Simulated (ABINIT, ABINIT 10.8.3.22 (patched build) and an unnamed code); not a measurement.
**AlGaN2 (P3m1): Bethe-Salpeter spectra with ABINIT**

Aim: the absorption spectrum of AlGaN2 (P3m1) with electron-hole interaction, and what each part of the kernel does.

Main program and level: ABINIT 10.8.3.22 (patched build) and the unnamed code; LDA and many-body steps on it, plane waves.

This is a report of a sequence of runs, with most program output left out.

**1. Starting point**

The structure is trigonal, space group P3m1 (No. 156). The conventional cell has a = 3.145 Å, b = 3.145 Å, c = 5.097 Å, α = 90.00°, β = 90.00°, γ = 120.00°. Al has 4 N at 1.89 to 1.90 Å nearest. Ga has 4 N at 1.93 to 1.96 Å nearest. N has 3 Al at 1.90 Å and 1 Ga at 1.96 Å nearest. Nearest to N lie 1 Al at 1.89 Å and 3 Ga at 1.93 Å. Farther neighbours and most contacts between anions are not listed.

The cell and positions are those that the Materials Project relaxed with its own functionals (PBE, PBE+U or r2SCAN), kept fixed.

**2. Empty states on the mesh, 3×3×2 mesh, 38 bands**

This step: ABINIT 10.8.3.22 (patched build); DFT, LDA, plane waves, norm-conserving pseudopotentials.

The sums over transitions need many empty states on a uniform mesh; this step solves for them.

The input, run.abi:

```
acell 3*1.0 Angstrom
rprim 
  3.145282644058 -0.000000000015 0.000000000000
  -1.572641322016 2.723894671844 0.000000000000
  0.000000000000 0.000000000000 5.096893730000
ntypat 3
znucl 13 31 7
natom 4
typat 1 2 3 3
xred 
  0.000000000000 0.000000000000 0.999263770000
  0.666666666667 0.333333333333 0.497174210000
  0.666666666667 0.333333333333 0.111803640000
  0.000000000000 0.000000000000 0.628158390000
pp_dirpath "pseudos"
pseudos "Al.upf, Ga.upf, N.upf"
ecut 36
ngkpt 3 3 2
nshiftk 1
shiftk 0 0 0
kptopt 1
chksymbreak 0
iscf -2
irdden 1
istwfk *1
nband 38
nbdbuf 4
tolwfr 1e-09
nstep 60
prtvol 0
indata_prefix "in"
outdata_prefix "out"
tmpdata_prefix "tmp"
```

The run is started by

```bash
$ abinit run.abi > log
```

This step gave:

| Item | Value |
| --- | --- |
| gap | 2.921 eV |
| k of the valence top | 0, 0, 0 |
| k of the conduction bottom | 0, 0, 0 |
| least direct gap | 2.921 eV |
| k points computed | 6 |
| lowest point of the top converged band, above the valence top | 26.97 eV |

On this mesh the gap is 2.921 eV.

The density comes from a self-consistent run that is not shown.

**3. Screening, 3×3×2 mesh, 34 bands, screening to 98 eV**

The RPA dielectric matrix is built and inverted for each q.

This step: RPA screening on LDA, plane waves, norm-conserving pseudopotentials.

Edit run.abi of step 2 so:

```diff
@@ -22,10 +22,11 @@
 chksymbreak 0
-iscf -2
-irdden 1
 istwfk *1
-nband 38
-nbdbuf 4
-tolwfr 1e-09
-nstep 60
-prtvol 0
+occopt 1
+irdwfk 1
+optdriver 3
+nband 34
+ecuteps 3.6
+inclvkb 2
+awtr 1
+symchi 1
 indata_prefix "in"
```

The run is started by

```bash
$ abinit run.abi > log
```

Numbers from this step:

```
ε∞ with local fields, on this mesh, along the program's q direction : 6.607
the same without local fields                                       : 7.097
plasma frequency                                                    : 28.65 eV
plane waves in the screening matrix                                 : 99
```

Local fields lower ε∞ by 7 %. On a Γ-centred mesh this coarse the value itself is usually too large, while a short band sum pulls it down.

**4. Self-energy, 3×3×2 mesh, 34 bands, screening to 98 eV**

The self-energy is evaluated for the states that the input lists, and the levels follow from it, in one-shot runs by the linearised quasiparticle equation.

This step: G0W0 on LDA, plane waves, norm-conserving pseudopotentials.

Edit run.abi of step 3 so:

```diff
@@ -25,8 +25,15 @@
 irdwfk 1
-optdriver 3
+optdriver 4
 nband 34
+gwcalctyp 0
+ecutsigx 36
+symsigma 1
+nkptgw 1
+kptgw 
+  0.0000000000 0.0000000000 0.0000000000
+bdgw 
+  12 15
 ecuteps 3.6
-inclvkb 2
-awtr 1
-symchi 1
+irdscr 1
+ppmodel 1
 indata_prefix "in"
```

The run is started by

```bash
$ abinit run.abi > log
```

This step gave:

```
G0W0 gap on the points computed              : 3.799 eV
starting gap on the mesh                     : 2.921 eV
k of the valence top                         : 0, 0, 0
k of the conduction bottom                   : 0, 0, 0
least direct G0W0 gap on the computed points : 3.799 eV
```

The gap on the mesh goes from 2.92 eV to 3.80 eV, a correction of +0.88 eV.

The gap opens by 0.878 eV; the next steps shift the empty bands rigidly by 0.878 eV.

**5. Excitons**

Optical absorption needs the electron-hole interaction, solved here in a basis of vertical transitions on the mesh.

This step: Bethe-Salpeter equation on LDA with a scissors shift, plane waves, norm-conserving pseudopotentials.

Edit run.abi of step 4 so:

```diff
@@ -25,15 +25,17 @@
 irdwfk 1
-optdriver 4
-nband 34
-gwcalctyp 0
-ecutsigx 36
-symsigma 1
-nkptgw 1
-kptgw 
-  0.0000000000 0.0000000000 0.0000000000
-bdgw 
-  12 15
+optdriver 99
+bs_calctype 1
+mbpt_sciss 0.878 eV
+bs_loband 8
+nband 17
+bs_exchange_term 1
+bs_coulomb_term 11
+bs_coupling 0
+bs_algorithm 1
+bs_freq_mesh 0 10 0.1 eV
+zcut 0.15 eV
 ecuteps 3.6
+ecutwfn 18
+inclvkb 2
 irdscr 1
-ppmodel 1
 indata_prefix "in"
```

The run is started by

```bash
$ abinit run.abi > log
```

This step gave:

```yaml
direct_gap_of_the_transition_levels: 3.799 eV
transitions_in_the_window: 432
first_strong_exciton_over_a_fiftieth_of_the_strongest_listed: 3.197 eV
lowest_state: 3.197 eV
binding_of_the_lowest_state_below_the_direct_gap: 0.6024 eV
coulomb_term_of_one_mesh_cell: 0.6707 eV
```

The binding is 0.90 times the screened Coulomb term of one mesh cell (0.67 eV), so it is not shown settled.

The lowest state lies at 3.197 eV, 0.602 eV under the direct gap.

Lines within 3 meV are set at the lowest of them, and the highest group, which the list may cut short, is left out. Lines of the exciton spectrum (strongest = 100):

```csv
position (eV),lines merged,"oscillator strength, relative"
3.197,2,100
3.341,1,41
4.305,2,0.7
5.302,1,21
5.309,1,21
5.772,2,1.6
5.906,1,1.3
6.075,1,0.0
6.078,1,0.1
6.158,1,0.2
6.164,1,0.2
6.260,1,6.5
```

Mean over the three Cartesian directions of q; broadening 0.15 eV; transition window only. Limits: finite bands, cutoff and mesh; exchange with frozen shells missing; no spin-orbit coupling; coarse k mesh; exciton not shown settled in the k mesh. ε₂ against photon energy; read off at these points:

```csv
photon energy (eV),BSE,no electron-hole interaction,"Kohn-Sham, no shift"
0.00,0,0,0
0.30,0.0220,0.0116,0.0220
0.50,0.0375,0.0197,0.0377
0.80,0.0637,0.0327,0.0649
1.10,0.0961,0.0477,0.100
1.40,0.140,0.0659,0.150
1.60,0.180,0.0808,0.200
1.90,0.270,0.110,0.325
2.20,0.437,0.153,0.606
2.40,0.650,0.194,1.06
2.70,1.47,0.298,3.98
3.00,5.87,0.517,12.3
3.20,16.4,0.849,4.49
3.50,5.35,2.62,1.22
3.80,1.51,13.0,0.662
4.10,0.862,3.96,0.554
4.30,0.806,1.58,0.522
4.60,0.775,0.743,0.689
4.90,1.23,0.594,1.74
5.10,2.59,0.527,4.11
5.30,6.40,0.560,2.04
5.40,4.94,0.619,1.65
5.70,2.45,1.24,1.74
5.90,3.25,3.31,2.84
6.20,10.7,1.91,6.89
6.40,19.2,1.59,12.5
6.50,18.4,1.62,15.0
6.80,13.2,3.08,15.3
7.00,10.6,6.56,11.4
7.30,9.38,13.4,10.4
7.60,10.3,15.6,20.7
7.80,12.6,11.6,11.2
8.10,6.50,10.7,6.07
8.40,4.09,19.0,6.22
8.60,4.85,14.9,3.75
8.90,2.33,5.72,2.33
9.20,1.88,7.49,4.50
9.50,3.92,3.49,6.26
9.70,4.33,2.31,4.87
10.00,3.01,3.74,3.91
```

**6. Triplet (no exchange term)**

Edit run.abi of step 5 so:

```diff
@@ -28,5 +28,5 @@
 mbpt_sciss 0.878 eV
-bs_loband 8
-nband 17
-bs_exchange_term 1
+bs_loband 9
+nband 15
+bs_exchange_term 0
 bs_coulomb_term 11
@@ -34,3 +34,3 @@
 bs_algorithm 1
-bs_freq_mesh 0 10 0.1 eV
+bs_freq_mesh 0 8 0.05 eV
 zcut 0.15 eV
```

The run is started by

```bash
$ abinit run.abi > log
```

The lowest triplet lies at 3.108 eV; without spin-orbit coupling triplets are dark, so no spectrum is read.

**7. Beyond Tamm-Dancoff**

Edit run.abi of step 6 so:

```diff
@@ -30,5 +30,5 @@
 nband 15
-bs_exchange_term 0
+bs_exchange_term 1
 bs_coulomb_term 11
-bs_coupling 0
+bs_coupling 1
 bs_algorithm 1
```

The run is started by

```bash
$ abinit run.abi > log
```

Numbers from this step:

| Property | Result |
| --- | --- |
| direct gap of the transition levels | 3.799 eV |
| transitions in the window | 180 |
| lowest state | 3.2 eV |
| binding of the lowest state below the direct gap | 0.5990 eV |
| Coulomb term of one mesh cell | 0.6707 eV |

The binding is 0.89 times the screened Coulomb term of one mesh cell (0.67 eV), so it is not shown settled.

The lowest state lies at 3.200 eV, 0.599 eV under the direct gap.

**8. RPA with local fields (no direct term)**

Edit run.abi of step 7 so:

```diff
@@ -28,9 +28,9 @@
 mbpt_sciss 0.878 eV
-bs_loband 9
-nband 15
+bs_loband 8
+nband 17
 bs_exchange_term 1
-bs_coulomb_term 11
-bs_coupling 1
-bs_algorithm 1
-bs_freq_mesh 0 8 0.05 eV
+bs_coulomb_term 0
+bs_coupling 0
+bs_algorithm 2
+bs_freq_mesh 0 10 0.1 eV
 zcut 0.15 eV
@@ -40,2 +40,4 @@
 irdscr 1
+bs_haydock_niter 300
+bs_haydock_tol -0.02 0
 indata_prefix "in"
```

The run is started by

```bash
$ abinit run.abi > log
```

Numbers from this step:

| Item | Value |
| --- | --- |
| direct gap of the transition levels | 3.799 eV |
| transitions in the window | 432 |

**9. Dielectric constant by perturbation theory**

This step: unnamed code; DFT, LDA, linear response to an electric field, plane waves, PAW.

The response to a uniform field gives ε∞, a yardstick for the screening that GW builds on its mesh.

The input, input.yaml:

```yaml
crystal:
  lattice:
    - [3.1452826441, 0.0, 0.0]
    - [-1.572641322, 2.7238946718, 0.0]
    - [0.0, 0.0, 5.09689373]
  atoms:
    - { symbol: Al, position: [0.0, 0.0, 0.99926377] }
    - { symbol: Ga, position: [0.6666666667, 0.3333333333, 0.49717421] }
    - { symbol: "N", position: [0.6666666667, 0.3333333333, 0.11180364] }
    - { symbol: "N", position: [0.0, 0.0, 0.62815839] }
kpoints:
  mp_grid: { grid: [6, 6, 4] }
hamiltonian:
  xc: lda
scf:
  occupations: { method: fixed }
dielectric: {}
```

The run is started by

```bash
$ dft run input.yaml --threads 1 --pin off --max-ram 1382MiB --backend cpu --events-out ev --progress --plain --runs-dir out
```

Run time: 93 s. Hardware: 1 thread; peak memory 0.82 GiB.

The field response gives a mean ε∞ of 5.11, which the model screening below takes as its input.

**10. Model screening**

This step: ABINIT 10.8.3.22 (patched build); Bethe-Salpeter equation on LDA with a scissors shift, plane waves, norm-conserving pseudopotentials.

Edit run.abi of step 8 so:

```diff
@@ -31,3 +31,3 @@
 bs_exchange_term 1
-bs_coulomb_term 0
+bs_coulomb_term 21
 bs_coupling 0
@@ -39,3 +39,4 @@
 inclvkb 2
-irdscr 1
+mdf_epsinf 5.11
+irdden 1
 bs_haydock_niter 300
```

The run is started by

```bash
$ abinit run.abi > log
```

This step gave:

| Quantity | Value |
| --- | --- |
| direct gap of the transition levels | 3.799 eV |
| transitions in the window | 432 |
| Coulomb term of one mesh cell | 0.8678 eV |

Mean over the three Cartesian directions of q; broadening 0.15 eV; transition window only. Limits: finite bands, cutoff and mesh; exchange with frozen shells missing; no spin-orbit coupling; coarse k mesh; exciton not shown settled in the k mesh. The ε₂ by photon energy; read off at these points:

```csv
photon energy (eV),BSE,no electron-hole interaction,"Kohn-Sham, no shift"
0.00,0,0,0
0.30,0.0253,0.0116,0.0220
0.50,0.0433,0.0197,0.0377
0.80,0.0742,0.0327,0.0649
1.10,0.114,0.0477,0.100
1.40,0.170,0.0659,0.150
1.60,0.223,0.0808,0.200
1.90,0.353,0.110,0.325
2.20,0.626,0.153,0.606
2.40,1.03,0.194,1.06
2.70,3.17,0.298,3.98
3.00,16.0,0.517,12.3
3.20,10.1,0.849,4.49
3.50,2.14,2.62,1.22
3.80,0.972,13.0,0.662
4.10,0.772,3.96,0.554
4.30,0.718,1.58,0.522
4.60,0.929,0.743,0.689
4.90,2.30,0.594,1.74
5.10,6.25,0.527,4.11
5.40,2.50,0.619,1.65
5.70,2.80,1.24,1.74
5.90,5.08,3.31,2.84
6.20,16.8,1.91,6.89
6.40,19.0,1.59,12.5
6.50,17.3,1.62,15.0
6.80,10.4,3.08,15.3
7.00,9.02,6.56,11.4
7.30,9.49,13.4,10.4
7.60,12.8,15.6,20.7
7.70,12.8,14.6,16.1
7.80,10.1,11.6,11.2
8.10,4.06,10.7,6.07
8.40,5.39,19.0,6.22
8.60,3.50,14.9,3.75
8.90,1.75,5.72,2.33
9.20,3.14,7.49,4.50
9.50,4.41,3.49,6.26
9.60,4.71,2.67,5.85
9.70,3.74,2.31,4.87
10.00,2.72,3.74,3.91
```

**11. Empty states on the mesh, 6×6×4 mesh, 29 bands**

This step: DFT, LDA, plane waves, norm-conserving pseudopotentials.

The input, run.abi:

```
acell 3*1.0 Angstrom
rprim 
  3.145282644058 -0.000000000015 0.000000000000
  -1.572641322016 2.723894671844 0.000000000000
  0.000000000000 0.000000000000 5.096893730000
ntypat 3
znucl 13 31 7
natom 4
typat 1 2 3 3
xred 
  0.000000000000 0.000000000000 0.999263770000
  0.666666666667 0.333333333333 0.497174210000
  0.666666666667 0.333333333333 0.111803640000
  0.000000000000 0.000000000000 0.628158390000
pp_dirpath "pseudos"
pseudos "Al.upf, Ga.upf, N.upf"
ecut 36
ngkpt 6 6 4
nshiftk 1
shiftk 0.11 0.21 0.31
kptopt 3
chksymbreak 0
iscf -2
irdden 1
istwfk *1
nband 29
nbdbuf 4
tolwfr 1e-09
nstep 60
prtvol 0
indata_prefix "in"
outdata_prefix "out"
tmpdata_prefix "tmp"
```

The run is started by

```bash
$ abinit run.abi > log
```

This step gave:

| Property | Result |
| --- | --- |
| gap | 3.248 eV |
| k of the valence top | 0.0183, 0.035, 0.0775 |
| k of the conduction bottom | 0.0183, 0.035, 0.0775 |
| least direct gap | 3.248 eV |
| k points computed | 144 |
| lowest point of the top converged band, above the valence top | 17.61 eV |

On this mesh the gap is 3.248 eV.

**12. Denser, shifted k mesh (6×6×4)**

This step: Bethe-Salpeter equation on LDA with a scissors shift, plane waves, norm-conserving pseudopotentials.

Edit run.abi of step 11 so:

```diff
@@ -22,10 +22,23 @@
 chksymbreak 0
-iscf -2
+istwfk *1
+occopt 1
+irdwfk 1
+optdriver 99
+bs_calctype 1
+mbpt_sciss 0.878 eV
+bs_loband 8
+nband 17
+bs_exchange_term 1
+bs_coulomb_term 21
+bs_coupling 0
+bs_algorithm 2
+bs_freq_mesh 0 10 0.1 eV
+zcut 0.15 eV
+ecuteps 3
+ecutwfn 18
+inclvkb 2
+mdf_epsinf 5.11
 irdden 1
-istwfk *1
-nband 29
-nbdbuf 4
-tolwfr 1e-09
-nstep 60
-prtvol 0
+bs_haydock_niter 300
+bs_haydock_tol -0.02 0
 indata_prefix "in"
```

The run is started by

```bash
$ abinit run.abi > log
```

This step gave:

| Property | Result |
| --- | --- |
| direct gap of the transition levels | 4.126 eV |
| transitions in the window | 3456 |
| Coulomb term of one mesh cell | 0.4339 eV |

**13. Empty states on the mesh, 6×6×4 mesh, 29 bands**

This step: DFT, LDA, plane waves, norm-conserving pseudopotentials.

Edit run.abi of step 12 so:

```diff
@@ -22,23 +22,10 @@
 chksymbreak 0
+iscf -2
+irdden 1
 istwfk *1
-occopt 1
-irdwfk 1
-optdriver 99
-bs_calctype 1
-mbpt_sciss 0.878 eV
-bs_loband 8
-nband 17
-bs_exchange_term 1
-bs_coulomb_term 21
-bs_coupling 0
-bs_algorithm 2
-bs_freq_mesh 0 10 0.1 eV
-zcut 0.15 eV
-ecuteps 3
-ecutwfn 18
-inclvkb 2
-mdf_epsinf 5.11
-irdden 1
-bs_haydock_niter 300
-bs_haydock_tol -0.02 0
+nband 29
+nbdbuf 4
+tolwfr 1e-09
+nstep 60
+prtvol 0
 indata_prefix "in"
```

The run is started by

```bash
$ abinit run.abi > log
```

This step gave:

```
gap                                                           : 3.248 eV
k of the valence top                                          : 0.0183, 0.035, 0.0775
k of the conduction bottom                                    : 0.0183, 0.035, 0.0775
least direct gap                                              : 3.248 eV
k points computed                                             : 144
lowest point of the top converged band, above the valence top : 17.61 eV
```

On this mesh the gap is 3.248 eV.

**14. Denser, shifted k mesh (6×6×4)**

This step: Bethe-Salpeter equation on LDA with a scissors shift, plane waves, norm-conserving pseudopotentials.

Edit run.abi of step 13 so:

```diff
@@ -22,10 +22,23 @@
 chksymbreak 0
-iscf -2
+istwfk *1
+occopt 1
+irdwfk 1
+optdriver 99
+bs_calctype 1
+mbpt_sciss 0.878 eV
+bs_loband 8
+nband 17
+bs_exchange_term 1
+bs_coulomb_term 21
+bs_coupling 0
+bs_algorithm 2
+bs_freq_mesh 0 10 0.1 eV
+zcut 0.15 eV
+ecuteps 3
+ecutwfn 18
+inclvkb 2
+mdf_epsinf 5.11
 irdden 1
-istwfk *1
-nband 29
-nbdbuf 4
-tolwfr 1e-09
-nstep 60
-prtvol 0
+bs_haydock_niter 300
+bs_haydock_tol -0.02 0
 indata_prefix "in"
```

The run is started by

```bash
$ abinit run.abi > log
```

This step gave:

```
direct gap of the transition levels : 4.126 eV
transitions in the window           : 3456
Coulomb term of one mesh cell       : 0.4339 eV
```

**15. First band above the last**

Edit run.abi of step 14 so:

```diff
@@ -17,6 +17,6 @@
 ecut 36
-ngkpt 6 6 4
+ngkpt 3 3 2
 nshiftk 1
-shiftk 0.11 0.21 0.31
-kptopt 3
+shiftk 0 0 0
+kptopt 1
 chksymbreak 0
@@ -28,17 +28,14 @@
 mbpt_sciss 0.878 eV
-bs_loband 8
-nband 17
+bs_loband 16
+nband 15
 bs_exchange_term 1
-bs_coulomb_term 21
+bs_coulomb_term 11
 bs_coupling 0
-bs_algorithm 2
-bs_freq_mesh 0 10 0.1 eV
+bs_algorithm 1
+bs_freq_mesh 0 7 0.05 eV
 zcut 0.15 eV
-ecuteps 3
+ecuteps 3.6
 ecutwfn 18
 inclvkb 2
-mdf_epsinf 5.11
-irdden 1
-bs_haydock_niter 300
-bs_haydock_tol -0.02 0
+irdscr 1
 indata_prefix "in"
```

The run is started by

```bash
$ abinit run.abi > log
```

The run stopped with an error.

The program's words: Wrong number of transitions: my_hsize= 0

The fault put into this input: a window without a filled band.

**16. The runs together**

```csv
run,mesh,transitions,broadening (eV),direct gap (eV),lowest state (eV),binding (eV),mesh cell's term (eV),tallest peak (eV),height
excitons,3×3×2,432,0.15,3.799,3.197,0.602,0.671,6.40,19.2
triplet (no exchange term),3×3×2,180,0.15,3.799,3.108,0.691,0.671,-,-
beyond Tamm-Dancoff,3×3×2,180,0.15,3.799,3.200,0.599,0.671,6.60,16.6
RPA with local fields (no direct term),3×3×2,432,0.15,3.799,-,-,-,8.60,22.4
model screening,3×3×2,432,0.15,3.799,-,-,0.868,6.40,19.0
"denser, shifted k mesh (6×6×4)",6×6×4,3456,0.15,4.126,-,-,0.434,6.10,10.9
"denser, shifted k mesh (6×6×4)",6×6×4,3456,0.15,4.126,-,-,0.434,6.10,10.9
```

**17. What came out**

| Quantity | Value |
| --- | --- |
| excitons | lowest state 3.197 eV (not settled in the k mesh) |
| triplet (no exchange term) | lowest state 3.108 eV (not settled in the k mesh) |
| beyond Tamm-Dancoff | lowest state 3.200 eV (not settled in the k mesh) |
| RPA with local fields (no direct term) | tallest peak 8.6 eV |
| model screening | tallest peak 6.4 eV |
| denser, shifted k mesh (6×6×4) | tallest peak 6.1 eV |
| denser, shifted k mesh (6×6×4) | tallest peak 6.1 eV |

What this shows: On the 3×3×2 mesh the lowest exciton lies at 3.197 eV, 0.602 eV below the direct gap; one cell of the mesh carries a screened Coulomb term of 0.67 eV by a cubic estimate, rough for this lattice, so this binding is not shown settled. Triplet (no exchange term), against «excitons (3×3×2)»: the lowest state moves by −0.088 eV (keys changed: bs_loband, nband, bs_exchange_term and bs_freq_mesh). Triplets are dark. Beyond Tamm-Dancoff, against «excitons (3×3×2)»: the lowest state stays within 0.01 eV (keys changed: bs_loband, nband, bs_coupling and bs_freq_mesh). RPA with local fields (no direct term), against «excitons (3×3×2)»: the tallest peak goes from 6.40 eV to 8.60 eV (keys changed: bs_coulomb_term, bs_algorithm, bs_haydock_niter and bs_haydock_tol). Model screening, against «excitons (3×3×2)»: the tallest peak stays (keys changed: bs_coulomb_term, bs_algorithm, irdscr, mdf_epsinf, irdden, bs_haydock_niter and bs_haydock_tol). Denser, shifted k mesh (6×6×4), against «model screening (3×3×2)»: the tallest peak goes from 6.40 eV to 6.10 eV (keys changed: ngkpt, shiftk, kptopt and ecuteps). Denser, shifted k mesh (6×6×4), against «denser, shifted k mesh (6×6×4)»: the tallest peak stays. For «beyond Tamm-Dancoff» the program prints the energy to 0.01 eV alone, so further digits and smaller shifts mean nothing. A rigid shift treats all transitions alike. In the G0W0 table the openings from the upper filled bands to the empty bands at the same k run from +0.88 to +1.02 eV (median +0.95), where the shift is +0.88 eV, so peaks stand off by such differences. Lines within a few meV of each other can be one level split by numerical noise, or distinct levels. Screening is static and electronic alone, and only transitions inside the band window count. The 3×3×2 mesh is coarse for this cell, which bears on the long-range parts of exchange and screening. The norm-conserving file of at least one element keeps a d shell over frozen s and p shells of the same row. Exchange with those shells is missing from the self-energy, an error of 0.3 to 0.9 eV in cases checked, whose sign depends on which edge lies on those atoms. The many-body steps are scalar-relativistic: spin-orbit coupling is not in them.

[Paths, hosts, dates, memory and timing lines, banners, echoed tables and standing remarks are left out of the program output.]

[Logs are printed without paths, hosts, clocks, repeated set-up lines and the standing remarks that a program may print on its own settings, such as how far it seeks lower states.]

[Runs of the session that timed out or met a known fault of the program may be left out.]

[Hosts, paths, dates, database ids (printed as entryN), source tags and the programs' standing remarks are cut or masked in the printed files.]

[G0W0 gaps are taken among the corrected bands and points alone; a level outside them can change the order at an edge.]

[Where the unnamed code stands beside ABINIT at settings called matched, ABINIT's density can come from a denser mesh and the files from another edition; pairs whose starting gaps differed by over 0.03 eV were left out, so agreement reads better than it is.]
